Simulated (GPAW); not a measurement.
Consider NbRh3 (Pm-3m).

```cif
data_structure
_symmetry_space_group_name_H-M 'P 1'
_symmetry_Int_Tables_number 1
_cell_length_a 3.8650
_cell_length_b 3.8650
_cell_length_c 3.8650
_cell_angle_alpha 90.000
_cell_angle_beta 90.000
_cell_angle_gamma 90.000
_cell_volume 57.74
loop_
_atom_site_label
_atom_site_type_symbol
_atom_site_fract_x
_atom_site_fract_y
_atom_site_fract_z
_atom_site_occupancy
Rh1 Rh 0.50000 0.50000 0.00000 1
Rh2 Rh 0.50000 0.00000 0.50000 1
Rh3 Rh 0.00000 0.50000 0.50000 1
Nb4 Nb 0.00000 0.00000 0.00000 1
```

Absorber: atom 4, with 12 Rh at 2.73 Å (cuboctahedral, site symmetry m-3m). Method: GPAW, LDA, excited-electron core hole (neutral cell), 8-atom cell with 5.5 Å between holes, 6×6×6 k points, dipole transitions, Gaussian full width 1.66 eV up to 4 eV, rising linearly to 3.5 eV at 25 eV.

**Question.** Predict the near-edge structure at the Nb L₃ edge.

Main maxima up to 30 eV above the zero (height): 1.0 eV (4.53), 5.0 eV (0.74), 9.4 eV (0.60), 15.2 eV (0.92), 22.0 eV (0.57) and 29.2 eV (0.74). At an L edge the dipole rule selects empty d (and weakly s) states on the absorber, and the strong line at the onset measures the empty part of its d band. 

The Nb L₃ spectrum (energy from the lowest empty level; intensity scaled to a mean of 1 over the first 20 eV):

| E (eV) | intensity |
| --- | --- |
| -2.0 | 0.01 |
| -1.5 | 0.08 |
| -1.0 | 0.38 |
| -0.5 | 1.26 |
| 0.0 | 2.71 |
| 0.5 | 4.05 |
| 1.0 | 4.53 |
| 1.5 | 4.03 |
| 2.0 | 3.01 |
| 2.5 | 1.94 |
| 3.0 | 1.14 |
| 3.5 | 0.73 |
| 4.0 | 0.63 |
| 4.5 | 0.70 |
| 5.0 | 0.74 |
| 5.5 | 0.70 |
| 6.0 | 0.62 |
| 6.5 | 0.51 |
| 7.0 | 0.42 |
| 7.5 | 0.39 |
| 8.0 | 0.43 |
| 8.5 | 0.51 |
| 9.0 | 0.58 |
| 9.5 | 0.59 |
| 10.0 | 0.55 |
| 10.5 | 0.48 |
| 11.0 | 0.43 |
| 11.5 | 0.43 |
| 12.0 | 0.47 |
| 12.5 | 0.53 |
| 13.0 | 0.62 |
| 13.5 | 0.71 |
| 14.0 | 0.80 |
| 14.5 | 0.87 |
| 15.0 | 0.91 |
| 15.5 | 0.91 |
| 16.0 | 0.86 |
| 16.5 | 0.77 |
| 17.0 | 0.67 |
| 17.5 | 0.57 |
| 18.0 | 0.48 |
| 18.5 | 0.42 |
| 19.0 | 0.39 |
| 19.5 | 0.40 |
| 20.0 | 0.43 |
| 20.5 | 0.48 |
| 21.0 | 0.53 |
| 21.5 | 0.56 |
| 22.0 | 0.57 |
| 22.5 | 0.55 |
| 23.0 | 0.51 |
| 23.5 | 0.47 |
| 24.0 | 0.42 |
| 24.5 | 0.40 |
| 25.0 | 0.40 |
| 25.5 | 0.42 |
| 26.0 | 0.45 |
| 26.5 | 0.50 |
| 27.0 | 0.56 |
| 27.5 | 0.62 |
| 28.0 | 0.67 |
| 28.5 | 0.71 |
| 29.0 | 0.74 |
| 29.5 | 0.73 |
| 30.0 | 0.70 |
| 30.5 | 0.65 |
| 31.0 | 0.58 |
| 31.5 | 0.52 |
| 32.0 | 0.46 |

Only the L₃ part is meant: spin–orbit coupling of the core level isn't computed and the L₂ copy isn't added. The script folds with a Gaussian, whereas the core hole's own line is a Lorentzian, so the onset is too steep and the first peak too high. The holes are only 5.5 Å apart, so the shape is probably not converged with cell size; no larger cell was run here. Lifetime broadening is put in by hand, and intensities beyond about 20 eV depend on it and on the partial waves; weight that the partial waves miss at high energy is lost. The structure is a published determination, not relaxed.

Wall times of the underlying runs (GPAW, LDA, NbRh3, cutoff 430 eV), all on 4 MPI ranks of AMD EPYC 9R14 (Zen 4), shared host:

| run | atoms | k-mesh | spectrum's k-mesh | empty bands | core hole | wall time |
| --- | --- | --- | --- | --- | --- | --- |
| SCF | 4 | 7×7×7 | – | – | – | 7 s |
| core-level spectrum | 8 | 6×6×6 | 6×6×6 | 112 | XCH | 38 s |

[Banner, clock and machine lines of the logs are left out without a mark of their own.]

[Logs are printed without paths, hosts, clocks, repeated set-up lines and the standing remarks that a program may print on its own settings, such as how far it seeks lower states.]

[Hosts, paths, dates, database ids (printed as entryN), source tags and the programs' standing remarks are cut or masked in the printed files.]

[Lists of maxima count a maximum above −3 eV only where it reaches 4 % of the highest in the window and stands out from its surroundings by 2 % of it (1.5 % where it reaches 55 %); shoulders and weaker maxima are passed over, and of the rest the first, up to two pre-edge ones and the few strongest are named.]
